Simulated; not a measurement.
# Where Zr_La puts its levels in the gap of LaOF (P4/nmm)

Charge states of Zr_La in LaOF (P4/nmm), set against the band edges. Model: a cell of 24 host atoms with 1 La taken out and 1 Zr put in.

Main program and level: unnamed code; place-levels on r2SCAN runs: charge-transition levels and formation energies with image-charge correction and potential alignment at the atomic sites.

### Step 1. Set-up

The cell holds 24 atoms: 7 La, 1 Zr, 8 O and 8 F. Its edges and angles: a = 8.196 Å, b = 8.196 Å, c = 8.196 Å, α = 120.3°, β = 120.3°, γ = 89.4°. It derives from LaOF (space group P4/nmm). Nearest the centre at fractional (0.358, 0.608, 0.250): Zr2 at 0.00 Å, O16 at 2.39 Å, O14 at 2.39 Å, O10 at 2.39 Å, O9 at 2.39 Å, F23 at 2.63 Å, F20 at 2.63 Å, F18 at 2.63 Å.

Screening for the image-charge correction: ε∞ = (3.78, 3.78, 3.33), ε0 = (17.99, 17.99, 12.96), computed on the host (DFPT, PBEsol, on the r2SCAN cell), and a cell off the functional's own equilibrium shifts the ionic part.

The cell's shortest repeat is 8.2 Å.

### Step 2. What was run first

Levels follow from differences of total energies between charge states, each relaxed by itself.

Each atom starts 0.03 Å or so off its site in a random direction: a symmetric start keeps its symmetry, and would miss off-centre moves and Jahn–Teller distortions. Forces are taken at one point at (¼, ¼, ¼). The cell holds 1 electron fewer than the neutral one, with a uniform background that keeps it neutral on the whole.

The sampling was tested on the host first: at the k-points planned (1x1x1 shifted 0.25 0.25 0.25) its energy lies -0.024 eV an atom from the dense-mesh value, a large miss, so this sampling is coarse for the host.

One of the inputs; charge, spin and start change from state to state.

qp1.relax/input.yaml

```yaml
crystal:
  lattice:
    - [-4.07681041, 4.07681041, 5.82537677]
    - [4.07681041, -4.07681041, 5.82537677]
    - [4.07681041, 4.07681041, -5.82537677]
  atoms:
    - { symbol: La, position: [0.35779291, 0.10779291, 0.75] }
    - { symbol: La, position: [0.35779291, 0.60779291, 0.25] }
    - { symbol: La, position: [0.85779291, 0.10779291, 0.25] }
    - { symbol: La, position: [0.85779291, 0.60779291, 0.75] }
    - { symbol: La, position: [0.39220709, 0.14220709, 0.25] }
    - { symbol: La, position: [0.39220709, 0.64220709, 0.75] }
    - { symbol: La, position: [0.89220709, 0.14220709, 0.75] }
    - { symbol: La, position: [0.89220709, 0.64220709, 0.25] }
    - { symbol: O, position: [0.25, 0.25, 0.0] }
    - { symbol: O, position: [0.25, 0.75, 0.5] }
    - { symbol: O, position: [0.75, 0.25, 0.5] }
    - { symbol: O, position: [0.75, 0.75, 0.0] }
    - { symbol: O, position: [0.0, 0.0, 0.5] }
    - { symbol: O, position: [0.0, 0.5, 0.0] }
    - { symbol: O, position: [0.5, 0.0, 0.0] }
    - { symbol: O, position: [0.5, 0.5, 0.5] }
    - { symbol: F, position: [0.25, 0.25, 0.5] }
    - { symbol: F, position: [0.25, 0.75, 0.0] }
    - { symbol: F, position: [0.75, 0.25, 0.0] }
    - { symbol: F, position: [0.75, 0.75, 0.5] }
    - { symbol: F, position: [0.0, 0.0, 0.0] }
    - { symbol: F, position: [0.0, 0.5, 0.5] }
    - { symbol: F, position: [0.5, 0.0, 0.5] }
    - { symbol: F, position: [0.5, 0.5, 0.0] }
  supercell: [1, 1, 1]
  defects: [{ substitution: { at: 1, symbol: Zr } }]
total_charge: 1
basis:
  ecutwfc: 500
  xc_grid: 2
hamiltonian:
  xc: r2scan
kpoints:
  mp_grid: { grid: [1, 1, 1], shift: [0.25, 0.25, 0.25] }
scf:
  occupations: { method: fixed }
  max_iter: 100
output:
  forces: true
  charged_corrections:
    epsilon: [3.78, 3.78, 3.33]
    static_epsilon: [17.99, 17.99, 12.96]
relax:
  f_tol: 0.02
  max_steps: 80
  random_displacement: { amplitude: 0.03, seed: 2387 }
checkpoint:
  write: "../qp1.relax.run"
  compress: false
  write_wavefunctions: true
  write_every: 100000
```

The run is started by

```bash
> dft run input.yaml --threads 4 --pin off --max-ram 13189MiB --backend cpu --events-out ev --progress --plain --runs-dir out
```

Defect states can disperse in a cell of this size, so the energy is taken again at a 2×2×2 shifted mesh, on the relaxed structure.

The run of this state that the levels use, under r2SCAN:

qp1.point/input.yaml

```yaml
crystal:
  checkpoint: "../qp1.relax.run"
  host: checkpoint
total_charge: 1
basis:
  ecutwfc: 500
  xc_grid: 2
hamiltonian:
  xc: r2scan
kpoints:
  mp_grid: { grid: [2, 2, 2], shift: [0.5, 0.5, 0.5] }
scf:
  occupations: { method: fermi_dirac, width: 0.01 }
  max_iter: 100
output:
  forces: true
  eigenvalues: true
  charged_corrections:
    epsilon: [3.78, 3.78, 3.33]
    static_epsilon: [17.99, 17.99, 12.96]
    defect_position: [0.357853, 0.607853, 0.25]
  eigenstates: { localisation: true }
  populations: true
  band_densities: [{ bands: [v1, v1] }, { bands: [c1, c1] }]
  write_density: true
  write_potential: true
  volumetric_format: npy
  elf: true
checkpoint:
  read: "../qp1.relax.run"
  write: "../qp1.point.run"
  compress: false
  write_wavefunctions: false
  write_every: 100000
```

Relaxations under r2SCAN at one point at (¼, ¼, ¼); times on 4 threads of Arm Neoverse V1, shared host:

```tsv
charge	moment (μB)	occupations	outcome	steps	largest displacement against the far atoms (Å)	time
0	1	fixed	converged	8	0.60	2 min
+1	0	fixed	converged	17	0.60	75 s
```

Single points under r2SCAN at a 2×2×2 shifted mesh; times on 4 threads of Arm Neoverse V1, shared host:

```tsv
charge	moment (μB)	occupations	outcome	time
0	1	fermi-dirac	converged	63 s
+1	0	fermi-dirac	converged	22 s
```

Distances (Å) from Zr2 to the nearest atoms after relaxation with r2SCAN:

```tsv
charge	moment (μB)	1.	2.	3.	4.	5.	6.
0	1	O 2.09	O 2.09	O 2.09	O 2.09	F 3.14	F 3.14
+1	0	O 2.04	O 2.04	O 2.18	O 2.18	F 2.24	F 2.24
```

### Step 3. Levels against the band edges, r2SCAN, a 2×2×2 shifted mesh

A charged cell interacts with its images and the background, and its potential has another zero than the host's. place-levels removes the first by a point-charge model, screened by the static dielectric constant since the ions have relaxed around the charge, and the second by comparing potentials at atoms far from the defect.

The host is a run of the defect-free crystal in the same cutoffs, grids and k-points, so that basis and sampling errors cancel in part in the differences. Its band edges come from a run of the primitive cell that searches the zone for them. Chemical potentials are energies per atom of La (dhcp) and Zr (hcp), run with the same functional and cutoff.

levels.point.yaml

```yaml
host:
  run: host.point.run
  levels_from: { run: edges.point.run }
states: [q0_M1.point.run, qp1.point.run]
geometry_from:
  q0_M1.point.run: q0_M1.relax.run
  qp1.point.run: qp1.relax.run
  host.point.run: host.relax.run
chemical_potentials:
  La:
    energy: -6264.678007
    dataset: "<sha256 of the dataset>"
  Zr:
    energy: -4195.023034
    dataset: "<sha256 of the dataset>"
epsilon: [3.78, 3.78, 3.33]
static_epsilon: [17.99, 17.99, 12.96]
vertical:
  - { from: qp1.point.run, to: qp1.point_neutral.run }
```

The run is started by

```bash
> dft place-levels levels.point.yaml -- --threads 4 --pin off --max-ram 13189MiB
```

Numbers of over 12 decimals in the logs are rounded to 6 here.

Log:

```text
[... repeated set-up lines and file paths are left out, and long positions are rounded to six places ...]
(+1/0) 4.269 eV above the valence edge, 0.786 eV under the conduction edge
formation energy of charge +1: -1.677 eV with the Fermi level at the valence edge
formation energy of charge 0: +2.592 eV with the Fermi level at the valence edge
vertical +1 to 0: no energy, since no alignment is typed
  the change from vertical[0].from (qp1.point.run) to vertical[0].to (qp1.point_neutral.run): by its potential at epsilon [3.78, 3.78, 3.33] it stands at 0.243 0.501 0.250, with an rms radius of about 2.7 Å (1.6 1.5 1.5 Å across the planes of the cell's [...]
  edges by r2scan of host.levels_from (edges.point.run), its mesh sampled to repeats of 28.54 Å (the valence edge +0.041 eV and the conduction edge -0.059 eV from those of the host's own run), gap 5.055 eV; the host is sampled to repeats of 16.31 Å
  the defect's cells are sampled to repeats of 16.31 Å, like sampling
  charge +1: -59139.7042 eV with its correction of -0.245 eV, at epsilon [17.99, 17.99, 12.96], aligned at sites: -0.4221 eV, mean over 11 atomic sites at or beyond 4.08 Å from the host's site at [0.3576, 0.6076, 0.2500] by the defect at [0.3579, 0.6079, [...]
  charge 0: +0.000 eV for its dipole among its images, +0.000 omitted
  of states[1] (qp1.point.run): it parts from the run at its places by a charge that spreads by about 1.5 Å along one vector (1 Å or more is wide), by its potential at epsilon [3.78, 3.78, 3.33], taken for that of held ions (one typed too small widens it), [...]
  of states[0] (q0_M1.point.run): its alignment with the host at atomic sites is doubtful: the cell is too small to show whether the defect's potential has decayed: take a larger one; stability_check_not_made
  of vertical[0].from (qp1.point.run): its sublattices stand up to 0.1323 Å off the host's, which by the two runs' forces adds about -0.01 eV to its energy against the host's, and moves the band edges: relax the crystal first, and build the cells on it; [...]
  vertical[0].to (qp1.point_neutral.run): levels filled in part (TS 0.002 eV): its energy is of no whole electron's
  of vertical[0].to (qp1.point_neutral.run): its moments are held at its close (magnetization.spin_locking), by a field of 0.008 eV a Bohr magneton, and its energy and levels are of the state that this holds: a run that lets them go can end lower; [...]
```

Run time: 0.24 s. Hardware: 4 threads of Arm Neoverse V1, shared host.

Under r2SCAN the gap is 5.05 eV, (+1/0) 4.27 eV.

Levels between the charges placed, in eV above the valence top:

```tsv
	gap (eV)	(+1/0)
r2SCAN	5.05	4.27
```

Corrections by state:

```tsv
charge	moment (μB)	image terms and alignment (eV)	band filling (eV)	ε used	over the lowest of its charge, as the program ranks them, band filling apart (eV)
+1	0.0	-0.245	-	principal values (12.96, 17.99, 17.99)	0.000
0	1.0	0.000	-	-	0.000
```

The charged structures listed were also run neutral, and place-levels reads from each pair, by the potential or the spins, how wide the charge is by which they differ; that can be the carrier of either run.

```tsv
charge	rms radius (Å)	spread where it is widest against the cell (Å)	wide from (Å)	reading
+1	2.7	1.52	1.00	wide
```

The neutral runs of these pairs need not share the spin of the lowest neutral state, and very wide values only mean spread over the cell.

From the program's caveats on the states, each cut to its opening words:

- charge +1: it parts from the run at its places by a charge that spreads by about 1.5 Å along one vector (1 Å or more is wide), by its potential at epsilon [3.78, 3.78, [...]
- charge +1, 0 (1 μB): its alignment with the host at atomic sites is doubtful: the cell is too small to show whether the defect's potential has decayed: take a larger one
- charge +1: its sublattices stand up to 0.1323 Å off the host's, which by the two runs' forces adds about -0.01 eV to its energy against the host's, and moves the band [...]
- charge 0 (1 μB): flagged: stability check not made

Chemical potentials of the elements' reference phases, run alike. Formation energy by charge state (elemental references; gap 5.05 eV):

```tsv
charge	at valence top (eV)	at conduction bottom (eV)	correction included (eV)
+1	-1.68	3.38	-0.25
0	2.59	2.59	0.00
```

(Fermi level (eV), lowest formation energy (eV)): (0.00, -1.68), (0.46, -1.22), (0.92, -0.76), (1.38, -0.30), (1.84, 0.16), (2.30, 0.62), (2.76, 1.08), (3.22, 1.54), (3.68, 2.00), (4.14, 2.46), (4.60, 2.59), (5.05, 2.59)

### Step 4. The same at the relaxations' own k-points

The relaxations' own energies give the levels at their sampling, for comparison.

levels.relax_mesh.yaml

```yaml
host:
  run: host.relax.run
  levels_from: { run: edges.relax.run }
states: [q0_M1.relax.run, qp1.relax.run]
chemical_potentials:
  La:
    energy: -6264.678007
    dataset: "<sha256 of the dataset>"
  Zr:
    energy: -4195.023034
    dataset: "<sha256 of the dataset>"
```

The run is started by

```bash
> dft place-levels levels.relax_mesh.yaml -- --threads 4 --pin off --max-ram 13189MiB
```

Log:

```text
(+1/0) 4.386 eV above the valence edge, 0.668 eV under the conduction edge
formation energy of charge +1: -1.550 eV with the Fermi level at the valence edge
formation energy of charge 0: +2.836 eV with the Fermi level at the valence edge
  edges by r2scan of host.levels_from (edges.relax.run), its mesh sampled to repeats of 28.54 Å (the valence edge +0.088 eV and the conduction edge -0.151 eV from those of the host's own run), gap 5.055 eV; the host is sampled to repeats of 11.53 Å
[... the lines on each state left out ...]
```

It took 0.11 s on 4 threads.

Levels between neighbouring charges, in eV above the valence top:

```tsv
	gap (eV)	(+1/0)
one point at (¼, ¼, ¼)	5.05	4.39
a 2×2×2 shifted mesh	5.05	4.27
```

Going from one point at (¼, ¼, ¼) to a 2×2×2 shifted mesh moves the levels that carry no band-filling term by up to 0.12 eV and formation energies against the elements by up to 0.24 eV.

### Step 5. Placing the levels, r2SCAN, cutoff 300

The energy is taken again at a 2×2×2 shifted mesh, on the same structure.

qp1.s0/input.yaml

```yaml
crystal:
  checkpoint: "../qp1.relax.run"
  host: checkpoint
total_charge: 1
basis:
  ecutwfc: 300
  xc_grid: 2
hamiltonian:
  xc: r2scan
kpoints:
  mp_grid: { grid: [2, 2, 2], shift: [0.5, 0.5, 0.5] }
scf:
  occupations: { method: fermi_dirac, width: 0.01 }
  max_iter: 100
output:
  forces: true
  eigenvalues: true
  charged_corrections:
    epsilon: [3.78, 3.78, 3.33]
    static_epsilon: [17.99, 17.99, 12.96]
    defect_position: [0.357853, 0.607853, 0.25]
checkpoint:
  write: "../qp1.s0.run"
  compress: false
  write_wavefunctions: false
  write_every: 100000
```

Wall time 11 s (4 threads); peak memory 0.97 GiB.

levels.s0.yaml

```yaml
host:
  run: host.s0.run
  levels_from: { run: edges.s0.run }
states: [q0_M1.s0.run, qp1.s0.run]
geometry_from:
  q0_M1.s0.run: q0_M1.relax.run
  qp1.s0.run: qp1.relax.run
  host.s0.run: host.relax.run
```

The run is started by

```bash
> dft place-levels levels.s0.yaml -- --threads 4 --pin off --max-ram 13189MiB
```

Log:

```text
(+1/0) 4.274 eV above the valence edge, 0.761 eV under the conduction edge
  edges by r2scan of host.levels_from (edges.s0.run), its mesh sampled to repeats of 28.54 Å (the valence edge +0.045 eV and the conduction edge -0.064 eV from those of the host's own run), gap 5.035 eV; the host is sampled to repeats of 16.31 Å
[... the lines on each state left out ...]
```

It took 0.15 s on 4 threads.

Under r2SCAN the gap is 5.04 eV, (+1/0) 4.27 eV.

### Step 6. Placing the levels, r2SCAN, cutoff 380

qp1.s1/input.yaml, as its differences from qp1.s0/input.yaml of step 5:

```diff
@@ -5,3 +5,3 @@
 basis:
-  ecutwfc: 300
+  ecutwfc: 380
   xc_grid: 2
@@ -22,3 +22,3 @@
 checkpoint:
-  write: "../qp1.s0.run"
+  write: "../qp1.s1.run"
   compress: false
```

Elapsed: 15 s, on 4 threads; peak memory 1.2 GiB; 56 s of CPU time.

levels.s1.yaml

```yaml
host:
  run: host.s1.run
  levels_from: { run: edges.s1.run }
states: [q0_M1.s1.run, qp1.s1.run]
geometry_from:
  q0_M1.s1.run: q0_M1.relax.run
  qp1.s1.run: qp1.relax.run
  host.s1.run: host.relax.run
```

The run is started by

```bash
> dft place-levels levels.s1.yaml -- --threads 4 --pin off --max-ram 13189MiB
```

Log:

```text
(+1/0) 4.268 eV above the valence edge, 0.788 eV under the conduction edge
[...]
[... the lines on each state left out ...]
```

Wall time 0.14 s (4 threads).

Under r2SCAN the gap is 5.06 eV, (+1/0) 4.27 eV; the stage before (r2SCAN) gave a gap of 5.04 eV and levels within 0.01 eV of these.

(Part 1 of 2 ends here.)

[Logs are printed without paths, hosts, clocks, repeated set-up lines and the standing remarks that a program may print on its own settings, such as how far it seeks lower states.]

[Hosts, paths, dates, database ids (printed as entryN), source tags and the programs' standing remarks are cut or masked in the printed files.]

[Where a table of states has a column of steps, it counts the stored structures, which are thinned; the runs took as many ionic steps or more.]

[A defect's name tells the site on which it was built; relaxed atoms can leave that site.]

[For some hosts the program warned that the k-mesh of the response run may be too coarse for force constants and the static dielectric constant; such warnings are not shown here.]
